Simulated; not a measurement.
# MnAlGe: which magnetic order is lowest

A self-consistent run ends on one state, which hangs on the start. Several orders of MnAlGe are therefore started and their energies compared.

Calculated with an electronic-structure code; PBE; plane-wave spin-polarised DFT, collinear, PAW, self-consistent single point; PAW set soft_1.

## (1) The starting structure

Symmetry: P4/nmm, No. 129, tetragonal system. The conventional cell has a = 3.914 Å, b = 3.914 Å, c = 5.933 Å, α = 90.00°, β = 90.00°, γ = 90.00°. Nearest to Mn lie 4 Al at 2.54 Å and 4 Ge at 2.57 Å and 4 Mn at 2.77 Å. Al has 4 Mn at 2.54 Å and 5 Ge at 2.65 to 2.77 Å nearest. Nearest to Ge lie 4 Mn at 2.57 Å and 5 Al at 2.65 to 2.77 Å. Farther neighbours are not listed.

Structure file:

```cif
data_structure
_symmetry_space_group_name_H-M 'P4/nmm:1'
_symmetry_Int_Tables_number 129
_cell_length_a 3.9140
_cell_length_b 3.9140
_cell_length_c 5.9330
_cell_angle_alpha 90.000
_cell_angle_beta 90.000
_cell_angle_gamma 90.000
_cell_volume 90.89
loop_
_atom_site_label
_atom_site_type_symbol
_atom_site_symmetry_multiplicity
_atom_site_Wyckoff_symbol
_atom_site_fract_x
_atom_site_fract_y
_atom_site_fract_z
_atom_site_occupancy
Mn1 Mn 2 a 0.00000 0.00000 0.00000 1
Al1 Al 2 c 0.50000 0.00000 0.72700 1
Ge1 Ge 2 c 0.50000 0.00000 0.28000 1
```

## (2) Run 1 (ferro ++)

The first start has every moment pointing the same way.

The input, input.yaml:

```yaml
crystal:
  lattice:
    - [3.914, 0.0, 0.0]
    - [0.0, 3.914, 0.0]
    - [0.0, 0.0, 5.933]
  atoms:
    - { symbol: Mn, position: [0.0, 0.0, 0.0], spin: 3.5 }
    - { symbol: Mn, position: [0.5, 0.5, 0.0], spin: 3.5 }
    - { symbol: Al, position: [0.5, 0.0, 0.727] }
    - { symbol: Al, position: [0.0, 0.5, 0.273] }
    - { symbol: Ge, position: [0.5, 0.0, 0.28] }
    - { symbol: Ge, position: [0.0, 0.5, 0.72] }
magnetization:
  spin_polarized: true
kpoints:
  mp_grid: { grid: [8, 8, 8] }
hamiltonian:
  xc: pbe
  pseudopotentials: { kind: paw, paw: { folder: soft_1 } }
scf:
  occupations: { method: fermi_dirac, width: 0.05 }
  lower_state_search: "off"
checkpoint:
  write: ground.run
  compress: false
  write_wavefunctions: false
  write_every: 100000
```

Command:

```sh
$ dft run input.yaml --threads 4 --pin off --max-ram 15360MiB --backend cpu --events-out ev --progress --plain --runs-dir out
```

Numbers of over 12 decimals in the logs are rounded to 6 here.

The program printed:

```text
Engine: dft, aarch64-unknown-linux-gnu
Pseudopotentials: kind: paw
Pseudopotential: Mn, paw, valence charge 15, recommended cutoff 420 eV (normal), soft_1/Mn.paw
Pseudopotential: Al, paw, valence charge 3, recommended cutoff 420 eV (normal), soft_1/Al.paw
Pseudopotential: Ge, paw, valence charge 14, recommended cutoff 420 eV (normal), soft_1/Ge.paw
Functional definition: PBE
  parameter kappa = 0.804
  parameter beta = 0.066725
  exchange = pbe_x(kappa = kappa, mu = beta*pi^2/3)
  correlation = pbe_c(beta = beta)
Crystal: 6 atoms, lattice volume = 90.890 Å³
Basis set: ecut = 420 eV, 1787 PW (Γ)
Bands: 43, of which v1, the nominal top of the filled ones, is band 32 counted from 1 (31 counted from 0)
Symmetry: 16 space group operations
Space group: P4/nmm (ITA 129), of the structure as read, at distance tolerance 4.5e-5 Å
Magnetic group: BNS 129.411 (UNI 1071), of the structure as read, at distance tolerance 4.5e-5 Å
k-points: 75 of 512
Non-local potential: Mn, projectors of the file, l = 0: 3, l = 1: 2, l = 2: 3, l = 3: 1
Non-local potential: Al, projectors of the file, l = 0: 2, l = 1: 2, l = 2: 1
Non-local potential: Ge, projectors of the file, l = 0: 2, l = 1: 2, l = 2: 3, l = 3: 1
PAW form: soft (Blöchl's): semilocal exchange-correlation on the pseudo side does not see the compensation charge
PAW one-centre angular grid: Mn, 590 points (default); XC on 64 Gauss nodes
PAW one-centre angular grid: Al, 110 points (default); XC on 64 Gauss nodes
PAW one-centre angular grid: Ge, 590 points (default); XC on 64 Gauss nodes
Initial density: superposition of atomic densities (chi_scale 0.1, normalization cell)
Starting moments: Σ|m| = 7 μB on 2 of 6 sites
Initial wavefunctions: pseudopotential atomic-orbital guess
Functional: x = pbe(κ = 0.804, μ = 0.219515), c = pbe(β = 0.066725)
SCF iter   1: F=—  HF=-17465.084597 eV  |F-HF|=—  |Δ(HF+E_count)|=         —  Δρ=8.32e-2 (↑2.08e-2 ↓8.32e-2)  dr2=1.72e1  dr2_m=1.39e0  M=4.642 μB ∫|m|=5.326 μB  β_m=0.30  ethr=3.10e-3  ⟨swp⟩=6.8  Hψ=25113  notcnv=0  defer=7
preconditioner: auto → Kerker (q_TF=auto, 2.573 Å⁻¹)  [metal: Δε(μ)=0.011 eV  Ē_g=15.343 eV  σ=0.050 eV  W_gap=0.06  n_scr=28 (ndim 8)  ℏωp=27.0 eV  f_vac=0.000  D(μ)=3.80/eV (n_scr^D=36)]
spin=Collinear: Kerker preconditioning applied to the charge; magnetization (m = ρ↑ − ρ↓) channel mixes plain (no charge-response kernel on spin).
SCF iter   2: F=—  HF=-17464.123306 eV  |F-HF|=—  |Δ(HF+E_count)|=   9.61e-1  Δρ=5.05e-2 (↑5.05e-2 ↓3.97e-2)  dr2=3.04e0  dr2_m=1.45e0  M=4.692 μB ∫|m|=5.506 μB  β_m=0.30  ethr=3.10e-3  ⟨swp⟩=2.7  Hψ=10919  notcnv=0  defer=420
Mixer restart at iter 2: flushing history
spin-set hold released at iteration 2 (the charge has settled, or the pull on large starting moments outlasts its swing): the magnetisation degrees of freedom join the quasi-Newton model from the next iteration; the mixer history was flushed
SCF iter   3: F=—  HF=-17463.982134 eV  |F-HF|=—  |Δ(HF+E_count)|=   1.41e-1  Δρ=3.76e-2 (↑3.15e-2 ↓3.76e-2)  dr2=2.75e0  dr2_m=8.52e-1  M=4.581 μB ∫|m|=5.360 μB  β_m=0.65  ethr=3.10e-3  ⟨swp⟩=2.0  Hψ=7788  notcnv=0  defer=415
SCF iter   4: F=—  HF=-17464.316359 eV  |F-HF|=—  |Δ(HF+E_count)|=   3.34e-1  Δρ=6.32e-2 (↑6.32e-2 ↓1.67e-2)  dr2=4.56e0  dr2_m=5.00e-1  M=3.895 μB ∫|m|=4.623 μB  β_m=0.50  ethr=3.10e-3  ⟨swp⟩=2.9  Hψ=9502  notcnv=0  defer=415
SCF iter   5: F=—  HF=-17463.727236 eV  |F-HF|=—  |Δ(HF+E_count)|=   5.89e-1  Δρ=1.32e-2 (↑1.32e-2 ↓3.04e-3)  dr2=1.36e-1  dr2_m=4.09e-2  M=3.639 μB ∫|m|=4.322 μB  β_m=0.75  ethr=3.10e-3  ⟨swp⟩=2.2  Hψ=11756  notcnv=0  defer=378
SCF iter   6: F=—  HF=-17463.749771 eV  |F-HF|=—  |Δ(HF+E_count)|=   2.25e-2  Δρ=3.37e-3 (↑3.37e-3 ↓3.33e-3)  dr2=5.55e-2  dr2_m=8.99e-4  M=3.459 μB ∫|m|=4.018 μB  β_m=0.74  ethr=2.13e-4  ⟨swp⟩=2.2  Hψ=9065  notcnv=0  defer=376
SCF iter   7: F=—  HF=-17463.745113 eV  |F-HF|=—  |Δ(HF+E_count)|=   4.66e-3  Δρ=2.45e-3 (↑8.20e-4 ↓2.45e-3)  dr2=5.26e-3  dr2_m=1.80e-3  M=3.462 μB ∫|m|=4.013 μB  β_m=0.81  ethr=8.67e-5  ⟨swp⟩=2.9  Hψ=10769  notcnv=0  defer=376
SCF iter   8: F=—  HF=-17463.745684 eV  |F-HF|=—  |Δ(HF+E_count)|=   5.71e-4  Δρ=8.90e-4 (↑5.79e-4 ↓8.90e-4)  dr2=1.66e-3  dr2_m=7.07e-5  M=3.443 μB ∫|m|=3.969 μB  β_m=0.90  ethr=8.22e-6  ⟨swp⟩=2.0  Hψ=9608  notcnv=0  defer=368
SCF iter   9: F=—  HF=-17463.745510 eV  |F-HF|=—  |Δ(HF+E_count)|=   1.74e-4  Δρ=8.67e-4 (↑2.90e-4 ↓8.67e-4)  dr2=7.99e-4  dr2_m=1.93e-4  M=3.435 μB ∫|m|=3.945 μB  β_m=0.78  ethr=2.59e-6  ⟨swp⟩=2.1  Hψ=9711  notcnv=0  defer=360
SCF iter  10: F=—  HF=-17463.745507 eV  |F-HF|=—  |Δ(HF+E_count)|=   3.87e-6  Δρ=3.89e-4 (↑9.63e-5 ↓3.89e-4)  dr2=2.06e-4  dr2_m=2.70e-5  M=3.438 μB ∫|m|=3.953 μB  β_m=0.89  ethr=1.25e-6  ⟨swp⟩=1.2  Hψ=6331  notcnv=0  defer=358
SCF iter  11: F=—  HF=-17463.745497 eV  |F-HF|=—  |Δ(HF+E_count)|=   9.48e-6  Δρ=7.05e-5 (↑4.54e-5 ↓7.05e-5)  dr2=2.62e-6  dr2_m=2.03e-6  M=3.439 μB ∫|m|=3.956 μB  β_m=0.92  ethr=3.22e-7  ⟨swp⟩=1.5  Hψ=6452  notcnv=0  defer=358
SCF iter  12: F=—  HF=-17463.745500 eV  |F-HF|=—  |Δ(HF+E_count)|=   2.44e-6  Δρ=3.98e-5 (↑3.98e-5 ↓1.64e-5)  dr2=3.90e-6  dr2_m=1.28e-7  M=3.439 μB ∫|m|=3.957 μB  β_m=0.96  ethr=4.10e-9  ⟨swp⟩=2.9  Hψ=11783  notcnv=0  defer=358
SCF iter  13: F=—  HF=-17463.745499 eV  |F-HF|=—  |Δ(HF+E_count)|=   2.50e-7  Δρ=5.24e-6 (↑4.12e-6 ↓5.24e-6)  dr2=1.42e-7  dr2_m=1.36e-9  M=3.439 μB ∫|m|=3.957 μB  β_m=0.95  ethr=4.10e-9  ⟨swp⟩=1.6  Hψ=6405  notcnv=0  defer=358
SCF iter  14: F=-17463.745499 eV  HF=-17463.745499 eV  |F-HF|=1.56e-8  |Δ(HF+E_count)|=   1.32e-8  Δρ=1.94e-6 (↑1.94e-6 ↓1.64e-6)  dr2=1.63e-8  dr2_m=1.04e-10  M=3.439 μB ∫|m|=3.957 μB  ethr=1.56e-10  ⟨swp⟩=2.0  Hψ=11833  notcnv=0
SCF 1 converged in 14 iterations: F = -17463.745499 eV  dr2 = 1.63e-8
  greatest PAW one-centre occupation: 1.000 electrons in one spin orbital (limit 2), on the Mn atom at site 1 (counted from 0), in its partial waves of l = 0
SCF converged after 14 iterations
Magnetization: 3.4394 μB (33.7197 up, 30.2803 down)
Absolute magnetization: 3.9581 μB (∫|ρ↑−ρ↓|, with the PAW one-centre terms)
Spin contamination: 0.1192 ħ² per cell (⟨S²⟩ above its minimum at these occupations)
Per-site moments (μB) at R_I (Å): [(1.753605, 1.047889), (1.753605, 1.047889), (-0.024765, 1.047889), (-0.024765, 1.047889), (-0.050088, 1.058894), (-0.050088, 1.058894)]
Free energy (F): -17463.745499 eV
Harris-Foulkes:  -17463.745499 eV  (|F-HF|=1.56e-8)
Internal energy: -17463.721087 eV  (E = F + TS)
E sigma→0 (E₀):  -17463.733293 eV
Entropy (-TS):   -0.024412 eV (-4.069 meV/atom)
Fermi energy:    12.264550 eV
--- Per-component energies (eV) ---
  E_band       = -705.496792
  E_kinetic    = 875.195942
  E_local      = -10177.391328  (includes V_loc(G=0)·N_el)
  E_nonlocal   = 1373.969850
  E_hartree    = 4495.280607
  E_xc         = -440.043760
  E_vxc        = -471.986494  (∫ρ·V_xc dr)
  E_paw        = -7623.288299  (= ΣΔE_a)
  E_vpaw       = -1295.834107  (= ΣTr[D̂ρ^β])
  E_aug_tail   = 0.000223  (compensation charges beyond the density's cutoff)
  E_ewald      = -5967.444322
  E_smearing   = -0.024412  (= −TS)
  E_closure    = -0.000000  (closes the sum)
  Σ components = -17463.745499   (vs F -17463.745499, Δ=0.00e0)
```

The job ended after 12 s (4 threads of Arm Neoverse V2, shared host; peak memory 0.65 GiB).

Site moment by atom:

```tsv
atom	site moment (μB)
Mn1	1.75
Mn2	1.75
Al3	-0.02
Al4	-0.02
Ge5	-0.05
Ge6	-0.05
```

The run ends ferromagnetic, with moments up to 1.75 μB.

## (3) Run 2 (antiferro +−)

Opposed moments come next; the k mesh has the same density, so that energies compare.

Edit input.yaml of step 2 so:

```diff
@@ -7,3 +7,3 @@
     - { symbol: Mn, position: [0.0, 0.0, 0.0], spin: 3.5 }
-    - { symbol: Mn, position: [0.5, 0.5, 0.0], spin: 3.5 }
+    - { symbol: Mn, position: [0.5, 0.5, 0.0], spin: -3.5 }
     - { symbol: Al, position: [0.5, 0.0, 0.727] }
@@ -27 +27,6 @@
   write_every: 100000
+output:
+  write_density: true
+  write_potential: true
+  elf: true
+  volumetric_format: npy
```

The program printed:

```text
[...]
Crystal: 6 atoms, lattice volume = 90.890 Å³
Basis set: ecut = 420 eV, 1787 PW (Γ)
Bands: 43, of which v1, the nominal top of the filled ones, is band 32 counted from 1 (31 counted from 0)
Symmetry: 8 space group operations
[...]
k-points: 75 of 512 (time reversal used)
[...]
Starting moments: Σ|m| = 7 μB on 2 of 6 sites
Starting magnetic order: antiferromagnet; an inversion exchanges its spin sublattices: spin-degenerate at every k-point
[...]
SCF iter   1: F=—  HF=-17465.050038 eV  |F-HF|=—  |Δ(HF+E_count)|=         —  Δρ=6.65e-2 (↑6.65e-2 ↓6.65e-2)  dr2=1.94e1  dr2_m=1.80e0  M=-0.000 μB ∫|m|=5.172 μB  β_m=0.30  ethr=3.10e-3  ⟨swp⟩=5.9  Hψ=24681  notcnv=0  defer=31
[...]
SCF iter  15: F=-17463.410603 eV  HF=-17463.410603 eV  |F-HF|=1.36e-8  |Δ(HF+E_count)|=   3.13e-8  Δρ=2.20e-6 (↑2.20e-6 ↓1.70e-6)  dr2=1.46e-8  dr2_m=4.45e-10  M=0.000 μB ∫|m|=4.827 μB  ethr=8.74e-11  ⟨swp⟩=1.0  Hψ=17327  notcnv=0
SCF 1 converged in 15 iterations: F = -17463.410603 eV  dr2 = 1.46e-8
[...]
SCF converged after 15 iterations
Magnetization: 0.0000 μB (32.0000 up, 32.0000 down)
Absolute magnetization: 4.8321 μB (∫|ρ↑−ρ↓|, with the PAW one-centre terms)
[...]
Per-site moments (μB) at R_I (Å): [(2.102688, 1.047889), (-2.102670, 1.047889), (-5.4476211325736846e-6, 1.047889), (-5.447621132186229e-6, 1.047889), (1.6547994914029494e-6, 1.058894), (1.6547994920936243e-6, 1.058894)]
Free energy (F): -17463.410603 eV
[...]
Internal energy: -17463.376744 eV  (E = F + TS)
E sigma→0 (E₀):  -17463.393674 eV
Entropy (-TS):   -0.033859 eV (-5.643 meV/atom)
Fermi energy:    12.225006 eV
[...]
--- Band table (eV; the first three rows and the last of 150) ---
  k-point 0 ↑: bands = [... 28 lower, 10.8553, 11.7717, 11.8801, 11.8801, 12.6054, 12.9709, 13.4299, 15.5178, ... 7 higher]
  k-point 1 ↑: bands = [... 28 lower, 10.6686, 11.7498, 11.8665, 11.8665, 12.4879, 13.3956, 13.4300, 15.0025, ... 7 higher]
  k-point 2 ↑: bands = [... 28 lower, 10.4406, 11.6684, 11.8237, 11.8237, 12.4303, 13.4303, 14.1602, 14.3262, ... 7 higher]
  k-point 74 ↓: bands = [... 28 lower, 10.1863, 10.2569, 10.5149, 12.2733, 12.2733, 12.6297, 13.8454, 13.9080, ... 7 higher]
```

Run time: 24 s. Hardware: 4 threads; peak memory 0.67 GiB.

Site moment by atom:

```tsv
atom	site moment (μB)
Mn1	2.10
Mn2	-2.10
Al3	0.00
Al4	0.00
Ge5	0.00
Ge6	0.00
```

The run ends antiferromagnetic, with moments up to 2.10 μB, 55.8 meV an atom above the first run in free energy.

Spin density in the ac plane at fractional y = 0.000, with atoms of Mn and Al and Ge within 0.2 Å of it.

Values in e/Å³, 21 rows by 14 columns, each cell a mean:
```
2.7 1.7 0.6 0.2 0.1 0.0 0.0 0.0 0.0 0.0 0.1 0.3 0.8 2.0
0.9 0.6 0.3 0.1 0.1 0.0 0.0 0.0 0.0 0.0 0.1 0.1 0.3 0.7
0.2 0.1 0.1 0.0 0.0 0.0 0.0 0.0 0.0 0.0 0.0 0.1 0.1 0.2
0.0 0.0 0.0 0.0 0.0 0.0 0.0 0.0 0.0 0.0 0.0 0.0 0.0 0.0
0.0 0.0 0.0 0.0 0.0 0.0 0.0 0.0 0.0 0.0 0.0 0.0 0.0 0.0
0.0 0.0 0.0 0.0 0.0 0.0 0.0 0.0 0.0 0.0 0.0 0.0 0.0 0.0
0.0 0.0 0.0 0.0 0.0 0.0 0.0 0.0 0.0 0.0 0.0 0.0 0.0 0.0
0.0 0.0 0.0 0.0 0.0 0.0 0.0 0.0 0.0 0.0 0.0 0.0 0.0 0.0
0.0 0.0 0.0 0.0 0.0 0.0 0.0 0.0 0.0 0.0 0.0 0.0 0.0 0.0
0.0 0.0 0.0 0.0 0.0 0.0 0.0 0.0 0.0 0.0 0.0 0.0 0.0 0.0
0.0 0.0 0.0 0.0 0.0 0.0 0.0 0.0 0.0 0.0 0.0 0.0 0.0 0.0
0.0 0.0 0.0 0.0 0.0 0.0 0.0 0.0 0.0 0.0 0.0 0.0 0.0 0.0
0.0 0.0 0.0 0.0 0.0 0.0 0.0 0.0 0.0 0.0 0.0 0.0 0.0 0.0
0.0 0.0 0.0 0.0 0.0 0.0 0.0 0.0 0.0 0.0 0.0 0.0 0.0 0.0
0.0 0.0 0.0 0.0 0.0 0.0 0.0 0.0 0.0 0.0 0.0 0.0 0.0 0.0
0.0 0.0 0.0 0.0 0.0 0.0 0.0 0.0 0.0 0.0 0.0 0.0 0.0 0.0
0.0 0.0 0.0 0.0 0.0 0.0 0.0 0.0 0.0 0.0 0.0 0.0 0.0 0.0
0.1 0.1 0.0 0.0 0.0 0.0 0.0 0.0 0.0 0.0 0.0 0.0 0.1 0.1
0.6 0.4 0.2 0.1 0.0 0.0 0.0 0.0 0.0 0.0 0.0 0.1 0.2 0.4
2.2 1.4 0.5 0.2 0.1 0.0 0.0 0.0 0.0 0.0 0.1 0.2 0.7 1.6
4.0 2.4 0.8 0.2 0.1 0.0 0.0 0.0 0.0 0.0 0.1 0.3 1.2 2.9
```
Columns run along a (3.9 Å), rows up along c (5.9 Å). Atoms in or near the plane, at fractional coordinates: Mn at (0.00, 0.00), Al at (0.50, 0.73), Ge at (0.50, 0.28).

Valence density in the ac plane at fractional y = 0.000, with atoms of Mn and Al and Ge within 0.2 Å of it. It is the smooth field of the valence electrons, not physical close to the nuclei.

Ten steps, logarithmic in the rise over the least value, from '_' (0 e/Å³) to '@' (40 e/Å³), each cell a mean:
```
%%##==....__________..::++##
**++--....__________....--++
::::......__________......::
......__________________....
____________________________
____________________________
____________________________
____________________________
____________________________
____________....____________
__________........__________
__________..........________
________..::--==--....______
________..==**##**--..______
______..::++%%@@%%==....____
______..::++%%@@##==....____
____......--++**==::....____
::..........::::::..........
++==::..................--==
%%**==....__________..::++##
@@%%++::..__________..::**%%
```
Columns run along a (3.9 Å), rows up along c (5.9 Å). Atoms in or near the plane, at fractional coordinates: Mn at (0.00, 0.00), Al at (0.50, 0.73), Ge at (0.50, 0.28).

ELF in the ac plane at fractional y = 0.000, with atoms of Mn and Al and Ge within 0.2 Å of it. It is the smooth field of the valence electrons, not physical close to the nuclei.

Ten even steps from '0' (0.04) to '9' (0.89), each cell a mean:
```
76312344431247
54223555542234
22235543454222
11355310145421
23455101025532
23453015014543
22343000013432
01234444443211
00125789864200
00136899985200
00136899985200
00146777765310
01245543455421
12344321244432
23444225134443
23454213134543
12344322245432
11234433444311
43213444442123
76311334331146
87411333321257
```
Columns run along a (3.9 Å), rows up along c (5.9 Å). Atoms in or near the plane, at fractional coordinates: Mn at (0.00, 0.00), Al at (0.50, 0.73), Ge at (0.50, 0.28).

## (4) Start 3: antiferro q=(0,0,1/2) +−+−

Wavevectors q are in fractions of the reciprocal vectors of the first cell as typed.

This order needs a doubled cell of 12 atoms.

input.yaml, the sections that differ from step 3:

```yaml
crystal:
  lattice:
    - [3.914, 0.0, 0.0]
    - [0.0, 3.914, 0.0]
    - [0.0, 0.0, 11.866]
  atoms:
    - { symbol: Mn, position: [0.0, 0.0, 0.0], spin: 3.5 }
    - { symbol: Mn, position: [0.0, 0.0, 0.5], spin: -3.5 }
    - { symbol: Mn, position: [0.5, 0.5, 0.0], spin: 3.5 }
    - { symbol: Mn, position: [0.5, 0.5, 0.5], spin: -3.5 }
    - { symbol: Al, position: [0.5, 0.0, 0.3635] }
    - { symbol: Al, position: [0.5, 0.0, 0.8635] }
    - { symbol: Al, position: [0.0, 0.5, 0.1365] }
    - { symbol: Al, position: [0.0, 0.5, 0.6365] }
    - { symbol: Ge, position: [0.5, 0.0, 0.14] }
    - { symbol: Ge, position: [0.5, 0.0, 0.64] }
    - { symbol: Ge, position: [0.0, 0.5, 0.36] }
    - { symbol: Ge, position: [0.0, 0.5, 0.86] }
kpoints:
  mp_grid: { grid: [8, 8, 4] }
# magnetization, hamiltonian, scf, checkpoint: as in step 3
# output: removed
```

The program printed:

```text
[...]
Crystal: 12 atoms, lattice volume = 181.780 Å³
Basis set: ecut = 420 eV, 3583 PW (Γ)
Bands: 86, of which v1, the nominal top of the filled ones, is band 64 counted from 1 (63 counted from 0)
Symmetry: 16 space group operations
[...]
k-points: 45 of 256
[...]
Starting moments: Σ|m| = 14 μB on 4 of 12 sites
[...]
Free energy (F): -34927.462003 eV
[...]
Internal energy: -34927.408785 eV  (E = F + TS)
E sigma→0 (E₀):  -34927.435394 eV
Entropy (-TS):   -0.053219 eV (-4.435 meV/atom)
Fermi energy:    12.274609 eV
[...]
[key lines of the parts left out:]
SCF converged after 14 iterations
Magnetization: 0.0000 μB (64.0000 up, 64.0000 down)
```

Run time: 14 s. Hardware: 4 threads; peak memory 1.2 GiB.

Site moment by atom:

```tsv
atom	site moment (μB)
Mn1	1.75
Mn2	-1.75
Mn3	1.75
Mn4	-1.75
Al5	0.02
Al6	-0.02
Al7	-0.02
Al8	0.02
Ge9	-0.04
Ge10	0.04
Ge11	0.04
Ge12	-0.04
```

The run ends antiferromagnetic, with moments up to 1.75 μB, 2.42 meV an atom above the first run in free energy.

## (5) Start 4: antiferro q=(0,1/2,1/2) +−+−

A self-consistent run from these starting moments shows which magnetic state they lead to.

This order needs a doubled cell of 12 atoms.

This run holds the same structure in another cell (b 3.914 → 7.828 Å, c 11.866 → 7.108 Å, α 90.0 → 56.6°).

input.yaml, the sections that differ from step 4:

```yaml
crystal:
  lattice:
    - [3.914, 0.0, 0.0]
    - [0.0, 7.828, 0.0]
    - [0.0, 3.914, 5.933]
  atoms:
    - { symbol: Mn, position: [0.0, 0.0, 0.0], spin: 3.5 }
    - { symbol: Mn, position: [0.0, 0.5, 0.0], spin: -3.5 }
    - { symbol: Mn, position: [0.5, 0.25, 0.0], spin: 3.5 }
    - { symbol: Mn, position: [0.5, 0.75, 0.0], spin: -3.5 }
    - { symbol: Al, position: [0.5, 0.6365, 0.727] }
    - { symbol: Al, position: [0.5, 0.1365, 0.727] }
    - { symbol: Al, position: [0.0, 0.1135, 0.273] }
    - { symbol: Al, position: [0.0, 0.6135, 0.273] }
    - { symbol: Ge, position: [0.5, 0.86, 0.28] }
    - { symbol: Ge, position: [0.5, 0.36, 0.28] }
    - { symbol: Ge, position: [0.0, 0.89, 0.72] }
    - { symbol: Ge, position: [0.0, 0.39, 0.72] }
kpoints:
  mp_grid: { grid: [8, 4, 8] }
# magnetization, hamiltonian, scf, checkpoint: as in step 4
```

The program printed:

```text
[...]
Crystal: 12 atoms, lattice volume = 181.780 Å³
Basis set: ecut = 420 eV, 3579 PW (Γ)
Bands: 86, of which v1, the nominal top of the filled ones, is band 64 counted from 1 (63 counted from 0)
Symmetry: 4 space group operations
[...]
k-points: 90 of 256
[...]
Starting moments: Σ|m| = 14 μB on 4 of 12 sites
[...]
Free energy (F): -34927.178006 eV
[...]
Internal energy: -34927.133946 eV  (E = F + TS)
E sigma→0 (E₀):  -34927.155976 eV
Entropy (-TS):   -0.044060 eV (-3.672 meV/atom)
Fermi energy:    12.167341 eV
[...]
[key lines of the parts left out:]
SCF converged after 14 iterations
Magnetization: 0.0000 μB (64.0000 up, 64.0000 down)
```

Run time: 29 s. Hardware: 4 threads; peak memory 1.8 GiB.

The run ends antiferromagnetic, with moments up to 1.96 μB, 26.1 meV an atom above the first run in free energy.

(Continued in part 2 of 2.)

[Logs and program files are shortened in this print: banners, set-up blocks, solver, clock and traceback lines can be left out without a mark of their own.]

[Logs are printed without paths, hosts, clocks, repeated set-up lines and the standing remarks that a program may print on its own settings, such as how far it seeks lower states.]

[Hosts, paths, dates, database ids (printed as entryN), source tags and the programs' standing remarks are cut or masked in the printed files.]

[Where a cell is said to come from a database of computed structures, the database is the Materials Project.]
